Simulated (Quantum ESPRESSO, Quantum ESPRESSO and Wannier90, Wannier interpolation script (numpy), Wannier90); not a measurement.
# Strain and the Hall conductivities of TaC

How sensitive is the Hall response of TaC to the lattice?

Program: Quantum ESPRESSO and Wannier90. Level of theory: PBE, plane waves, spinors with spin–orbit coupling; Wannier interpolation. Results are calculated unless marked as measured.

The database entry behind the starting cell differs from later determinations by our own check (0.1 to 0.3 % short, probably kX units), so it need not match the best structure at ambient conditions.

**1. Set-up**

It takes space group Fm-3m (No. 225, cubic). The conventional cell has a = 4.446 Å, b = 4.446 Å, c = 4.446 Å, α = 90.00°, β = 90.00°, γ = 90.00°. Nearest to Ta lie 6 C at 2.22 Å. Nearest to C lie 6 Ta at 2.22 Å. Farther neighbours are not listed.

The cell is taken from the Crystallography Open Database. 

**2. Self-consistent run, Quantum ESPRESSO**

Without spin–orbit coupling the spin Hall conductivity of a non-magnetic crystal vanishes, so the run uses two-component states. It also sets the energy scale for the windows of the Wannier step.

scf.in

```
&control
  calculation = 'scf', prefix = 'w', outdir = './tmp', pseudo_dir = './pseudo'
/
&system
  ibrav = 0, nat = 2, ntyp = 2
  ecutwfc = 70
  occupations = 'smearing', smearing = 'fd', degauss = 0.003675
  nbnd = 37
  noncolin = .true., lspinorb = .true.
/
&electrons
  conv_thr = 1e-09, mixing_beta = 0.4, mixing_mode = 'plain', electron_maxstep = 100
/
CELL_PARAMETERS angstrom
 0.00000000 2.22300000 2.22300000
 2.22300000 0.00000000 2.22300000
 2.22300000 2.22300000 0.00000000
ATOMIC_SPECIES
 Ta 1.0 Ta.upf
 C 1.0 C.upf
ATOMIC_POSITIONS crystal
 Ta 0.00000000 0.00000000 0.00000000
 C 0.50000000 0.50000000 0.50000000
K_POINTS automatic
 8 8 8 0 0 0
```

On the command line:

```console
> OMP_NUM_THREADS=1 mpirun -n 4 pw.x -nk 4 -in scf.in > scf.out
```

The program printed:

```text
[excerpt: banner, timings and solver notes left out]
Program PWSCF v.7.5 starts
     bravais-lattice index     =            0
     lattice parameter (alat)  =       5.9409  a.u.
     unit-cell volume          =     148.2672 (a.u.)^3
     number of atoms/cell      =            2
     number of atomic types    =            2
     number of electrons       =        17.00
     number of Kohn-Sham states=           37
[...]
Called by electrons:
     Called by c_bands:
     Called by *egterg:
     Called by h_psi:
                                        0.00s GPU  (     293 calls)
     General routines
     Parallel routines
=------------------------------------------------------------------------------=
   JOB DONE.
=------------------------------------------------------------------------------=
=------------------------------------------------------------------------------=
   JOB DONE.
=------------------------------------------------------------------------------=
[key lines of the parts left out:]
!    total energy              =    -142.60016303 Ry
the Fermi energy is    20.2112 ev
convergence has been achieved in   9 iterations
```

The job ended after 9.4 s (4 MPI ranks of Arm Neoverse V2, shared host).

Numbers from this step:

* Fermi energy: 20.21 eV

The run, held to time reversal, converged; its Fermi energy lies at 20.21 eV on this program's zero.

**3. States on the Wannier mesh**

This interface needs every point of a uniform mesh, without symmetry, and many empty states for the outer window.

nscf.in

```
&control
  calculation = 'nscf', prefix = 'w', outdir = './tmp', pseudo_dir = './pseudo', verbosity = 'low'
/
&system
  ibrav = 0, nat = 2, ntyp = 2
  ecutwfc = 70
  occupations = 'smearing', smearing = 'fd', degauss = 0.003675
  nbnd = 62
  noncolin = .true., lspinorb = .true.
  nosym = .true., noinv = .true.
/
&electrons
  conv_thr = 1e-09, mixing_beta = 0.4, mixing_mode = 'plain', electron_maxstep = 100, diago_full_acc = .true.
/
CELL_PARAMETERS angstrom
 0.00000000 2.22300000 2.22300000
 2.22300000 0.00000000 2.22300000
 2.22300000 2.22300000 0.00000000
ATOMIC_SPECIES
 Ta 1.0 Ta.upf
 C 1.0 C.upf
ATOMIC_POSITIONS crystal
 Ta 0.00000000 0.00000000 0.00000000
 C 0.50000000 0.50000000 0.50000000
K_POINTS crystal
125
 0.0000000000 0.0000000000 0.0000000000 0.00800000
 0.0000000000 0.0000000000 0.2000000000 0.00800000
 0.0000000000 0.0000000000 0.4000000000 0.00800000
 ... (the rest of the uniform mesh)
```

On the command line:

```console
> OMP_NUM_THREADS=1 mpirun -n 4 pw.x -nk 4 -in nscf.in > nscf.out
```

The program printed:

```text
[excerpt: banner, timings and solver notes left out]
[banner, memory and clock lines left out]
     bravais-lattice index     =            0
     lattice parameter (alat)  =       5.9409  a.u.
     unit-cell volume          =     148.2672 (a.u.)^3
     number of atoms/cell      =            2
     number of atomic types    =            2
     number of electrons       =        17.00
     number of Kohn-Sham states=           62
     kinetic-energy cutoff     =      70.0000  Ry
     charge density cutoff     =     280.0000  Ry
[...]
Dense  grid:    11791 G-vectors     FFT dimensions: (  32,  32,  32)
     The potential is recalculated from file :
     ./tmp/w.save/charge-density
     Starting wfcs are   28 randomized atomic wfcs +   34 random wfcs
     Band Structure Calculation
     End of band structure calculation
     Number of k-points >= 100: set verbosity='high' to print the bands.
     the Fermi energy is    19.9898 ev
     (compare with:    20.2112 eV, computed in scf)
     XML data file, pseudopotentials, collected wavefunctions
                                        0.00s GPU  (    1323 calls)
                                        0.00s GPU  (    1323 calls)
```

Wall time 59 s (4 MPI ranks); 3.9 min of CPU time.

**4. Overlaps, projections and spin matrices**

Overlaps between neighbouring points give spreads and the position operator; the spin matrices serve the spin current.

pw2wan.in

```
&inputpp
  outdir = './tmp', prefix = 'w', seedname = 'w'
  write_mmn = .true., write_amn = .true., write_spn = .true., spn_formatted = .true.
/
```

On the command line:

```console
> OMP_NUM_THREADS=1 mpirun -n 4 pw2wannier90.x -in pw2wan.in > pw2wannier90.out
```

The program printed:

```text
[excerpt: banner, timings and solver notes left out]
[banner, memory and clock lines left out]
     Reading nscf_save data
     ./tmp/w.save/
     IMPORTANT: XC functional enforced from input :
     Exchange-correlation= PBE
                           (   1   4   3   4   0   0   0)
     Any further DFT definition will be discarded
     Please, verify this is what you really want
     Reading collected, re-writing distributed wavefunctions
      Spin CASE ( non-collinear )
  Wannier mode is: standalone
  -----------------
  *** Reading nnkp
  -----------------
[...]
0.000000    0.000000    0.000000  1  1  1    1.000000
[... cut ...]
  *** Compute  A projections
  Number of local k points =      125
  AMN calculated
  ---------------
  *** Compute  M
  ---------------
  Number of local k points =      125
  MMN calculated
  ------------------
  *** Compute  Spin
  ------------------
  Number of local k points =      125
  SPIN calculated
  *** Orbital terms are not computed
  *** SHC terms are not computed
  ----------------
  *** Write bands
  ----------------
  *** Plot info is not printed
  *** Parity info is not printed
  ------------
  *** Stop pp
  ------------
     Internal routines:
     Internal routines:
```

It took 18 s on 4 MPI ranks.

**5. Wannier90**

The subspace is chosen for smoothness across the zone with the frozen states kept; with no localisation steps the functions are the projections of the trial orbitals on that subspace.

w.win

```
num_wann = 26
num_bands = 54
exclude_bands = 1-8
dis_win_max = 61.47
dis_froz_max = 23.21
dis_num_iter = 100
dis_conv_tol = 1e-7
dis_mix_ratio = 0.8
num_iter = 0
conv_tol = 1e-6
conv_window = 4
num_print_cycles = 50
guiding_centres = true
spinors = true
spn_formatted = true
write_u_matrices = true
begin projections
f=0.000000,0.000000,0.000000:s;p;d
f=0.500000,0.500000,0.500000:s;p
end projections
begin unit_cell_cart
ang
 0.00000000 2.22300000 2.22300000
 2.22300000 0.00000000 2.22300000
 2.22300000 2.22300000 0.00000000
end unit_cell_cart
begin atoms_frac
Ta 0.00000000 0.00000000 0.00000000
C 0.50000000 0.50000000 0.50000000
end atoms_frac
mp_grid = 5 5 5
begin kpoints
 0.0000000000 0.0000000000 0.0000000000
 0.0000000000 0.0000000000 0.2000000000
 0.0000000000 0.0000000000 0.4000000000
 ... (the rest of the uniform mesh)
end kpoints
```

On the command line:

```console
> OMP_NUM_THREADS=1 mpirun -n 4 wannier90.x w > wannier90.out
```

The program printed:

```text
[excerpt: banners, tables of k-points and intermediate centres left out]
                                    SYSTEM
                                    ------
                              Lattice Vectors (Ang)
                    a_1     0.000000   2.223000   2.223000
                    a_2     2.223000   0.000000   2.223000
                    a_3     2.223000   2.223000   0.000000
                   Unit Cell Volume:      21.97093  (Ang^3)
                        Reciprocal-Space Vectors (Ang^-1)
                    b_1    -1.413222   1.413222   1.413222
[...]
 All done: wannier90 exiting
```

Wannier90's subspace iteration was stopped at its cap, which is common practice; the check of the interpolation is the first test of the model.

Read from the output:

```
gauge-invariant spread : 20.11 Å²
diagonal spread        : 5.42e-4 Å²
off-diagonal spread    : 15.45 Å²
total spread           : 35.56 Å²
```

Interpolated by postw90 (geninterp) along a path through the zone, the model misses the run's bands near the Fermi energy by 28 meV r.m.s. (113 meV at most).

**6. Interpolation on dense meshes**

The spin Berry curvature peaks sharply where spin–orbit coupling splits states near the Fermi energy, so the sum is repeated on finer meshes, and a temperature smooths the occupation step.

A script takes Wannier90's subspace and gauge as they are, with no iterations of its own, and reads the exact spin matrices. Pairs of states closer than 0.02 eV are damped in the spin and orbital sums (the key broadening serves the optics alone). Meshes are rounded to multiples of the Wannier mesh, and the results are averaged over the point group, which imposes its zeros and equalities. The key l_leaves_out drops the listed p shells from the orbital operator. 

berry.in

```
seed = w
model = wannier90
reduce_mesh = true
fermi_energy = 20.21118
temperature = 300
threads = 4
electrons = 9
meshes = 30 30 30  65 65 65  100 100 100
outer_window = 4.98 61.47
frozen_window = 4.98 23.21
l_leaves_out = 2  # p shells of the metals
broadening = 0.2
```

On the command line:

```console
> python berry.py berry.in
```

The program printed:

```text
Wannier interpolation of Berry-phase quantities

 bands 54, functions 26, k-points 125 (5 5 5), neighbours 8
 states in the outer window: 46 to 52; frozen: 10 to 18
 subspace: Omega_I = 20.1125 A^2 [...]; least singular value of the projections 4.09e-02; [...]; share on the trial orbitals 0.9720
 total spread 35.5628 A^2
   n      centre (A)                     spread (A^2)
   1    0.0000    0.0000    0.0000     2.1621
   2    0.0000    0.0000    0.0000     2.1621
   3    0.0000    0.0000    0.0000     2.3178
   4    0.0000    0.0000    0.0000     2.3178
   5    0.0000    0.0000    0.0000     2.3178
   6    0.0000    0.0000    0.0000     2.3178
[...]
sums are averaged over 96 operations of the point group (48 with time reversal)
 Fermi level of the model for 9 electrons at 300 K: 20.0273 eV (-184 meV from the typed one)
 model ready after 3 s

 anomalous Hall conductivity at the Fermi level (S/cm)
   mesh            T = 0: yz          zx          xy    |  T: yz          zx          xy       seconds   points summed
   30   30   30          0.0         0.0         0.0  |         0.0         0.0         0.0       7.7     27000
   65   65   65          0.0         0.0         0.0  |         0.0         0.0         0.0       3.1     10500
  100  100  100          0.0         0.0         0.0  |         0.0         0.0         0.0       9.0     32000
 mesh 30 30 30: spin Hall z:xy x:yz y:zx    -251.5    -251.5    -251.5; orbital    2131.5    2131.5    2131.5; Nernst   0.000   0.000   0.000
 mesh 65 65 65: spin Hall z:xy x:yz y:zx    -254.3    -254.3    -254.3; orbital    2130.6    2130.6    2130.6; Nernst   0.000   0.000   0.000
 mesh 100 100 100: spin Hall z:xy x:yz y:zx    -252.4    -252.4    -252.4; orbital    2129.5    2129.5    2129.5; Nernst   0.000   0.000   0.000
 largest part removed by the averaging on the shifted mesh 30 30 30 (noise of model and mesh): ahc 0, shc 15, ohc 39

 at the Fermi level, T = 300 K: states below 9.000, density of states 0.630 /eV a cell
[...]
plasma energies xx yy zz (eV):    8.193    8.193    8.193
[...]
spin Hall conductivity ((hbar/e) S/cm); rows current, columns field
   x         0.0        0.0        0.0
             0.0        0.0     -252.4
             0.0      252.4        0.0
   y         0.0        0.0      252.4
             0.0        0.0        0.0
          -252.4        0.0        0.0
   z         0.0     -252.4        0.0
           252.4        0.0        0.0
             0.0        0.0        0.0
 orbital (atom-centred) Hall conductivity ((hbar/e) S/cm); rows current, columns field
   x         0.0        0.0        0.0
             0.0        0.0     2129.5
             0.0    -2129.5        0.0
   y         0.0        0.0    -2129.5
             0.0        0.0        0.0
          2129.5        0.0        0.0
   z         0.0     2129.5        0.0
         -2129.5        0.0        0.0
             0.0        0.0        0.0
[...]
done after 23 s
```

The job ended after 23 s (4 threads; peak memory 0.35 GiB; 86 s of CPU time).

Counting electrons on the dense mesh moves the Fermi energy by -184 meV from the typed one; the mesh and smearing of the self-consistent run and the miss of the model all enter. All sums of the script use the moved value.

The model follows the run's bands within 1.5 eV of the Fermi energy to 28 meV r.m.s. and 113 meV at worst, inside the 50 and 400 meV that were set as limits.

On the meshes from coarse to fine the spin Hall component z:xy at 300 K reads -252, -254 and -252 (hbar/e) S/cm. The last step changes it by under 1 %, so at the Fermi energy the sum has settled for this model.

T = 300 K, mesh [100, 100, 100]. Table of spin Hall conductivity, z:xy = x:yz = y:zx by shift of the Fermi energy, zero at the neutral filling:

```
shift of the Fermi energy (eV)  spin Hall conductivity, z:xy = x:yz = y:zx ((hbar/e) S/cm)
                         -1.50                                                        -436
                         -1.40                                                        -363
                         -1.30                                                        -331
                         -1.20                                                        -299
                         -1.10                                                        -260
                         -1.00                                                        -265
                         -0.90                                                        -319
                         -0.80                                                        -361
                         -0.65                                                        -319
                         -0.55                                                        -286
                         -0.45                                                        -264
                         -0.35                                                        -260
                         -0.25                                                        -255
                         -0.15                                                        -252
                         -0.05                                                        -251
                          0.00                                                        -252
                          0.05                                                        -253
                          0.15                                                        -256
                          0.25                                                        -261
                          0.35                                                        -268
                          0.45                                                        -277
                          0.55                                                        -288
                          0.65                                                        -302
                          0.80                                                        -329
                          0.90                                                        -350
                          1.00                                                        -376
                          1.10                                                        -378
                          1.20                                                        -402
                          1.30                                                        -391
                          1.40                                                        -395
                          1.50                                                        -360
```

**7. Self-consistent run, Quantum ESPRESSO**

The cell is changed (axial strain -0.040, counted from the unstrained cell), and the chain is run anew.

The cell differs from the one that the last finished run ended in (a 3.144 → 3.115 Å, b 3.144 → 3.115 Å, c 3.144 → 3.209 Å, α 60.0 → 59.0°, β 60.0 → 59.0°, γ 60.0 → 62.0°).

scf.in: that of step 2 with these lines changed.

```diff
@@ -14,5 +14,5 @@
 CELL_PARAMETERS angstrom
- 0.00000000 2.22300000 2.22300000
- 2.22300000 0.00000000 2.22300000
- 2.22300000 2.22300000 0.00000000
+ 0.00000000 2.26883987 2.13408000
+ 2.26883987 0.00000000 2.13408000
+ 2.26883987 2.26883987 0.00000000
 ATOMIC_SPECIES
```

On the command line:

```console
> OMP_NUM_THREADS=1 mpirun -n 4 pw.x -nk 4 -in scf.in > scf.out
```

The program printed:

```text
[excerpt: banner, timings and solver notes left out]
[banner, memory and clock lines left out]
     bravais-lattice index     =            0
     lattice parameter (alat)  =       5.8861  a.u.
     unit-cell volume          =     148.2672 (a.u.)^3
     number of atoms/cell      =            2
     number of atomic types    =            2
     number of electrons       =        17.00
     number of Kohn-Sham states=           37
[...]
The total energy is F=E-TS. E is the sum of the following terms:
     one-electron contribution =      -8.64191396 Ry
     hartree contribution      =      14.49169633 Ry
     xc contribution           =     -34.08672396 Ry
     ewald contribution        =    -114.35402663 Ry
     convergence has been achieved in   9 iterations
     XML data file, charge density, pseudopotentials, collected wavefunctions
                                        0.00s GPU  (     557 calls)
                                        0.00s GPU  (     557 calls)
[key lines of the parts left out:]
!    total energy              =    -142.59148256 Ry
the Fermi energy is    20.0399 ev
```

Run time: 20 s. Hardware: 4 MPI ranks; 81 s of CPU time.

Read from the output:

| Item | Value |
| --- | --- |
| Fermi energy | 20.04 eV |

The run, held to time reversal, converged; its Fermi energy lies at 20.04 eV on this program's zero.

(Continued in part 2 of 2.)

[Logs and program files are shortened in this print: banners, set-up blocks, solver, clock and traceback lines can be left out without a mark of their own.]

[Logs are printed without paths, hosts, clocks, repeated set-up lines and the standing remarks that a program may print on its own settings, such as how far it seeks lower states.]

[Hosts, paths, dates, database ids (printed as entryN), source tags and the programs' standing remarks are cut or masked in the printed files.]

[Where a cell is said to come from a database of computed structures, the database is the Materials Project.]

[Lattice constants of own cells that a recipe calls measured were typed without a cited source.]
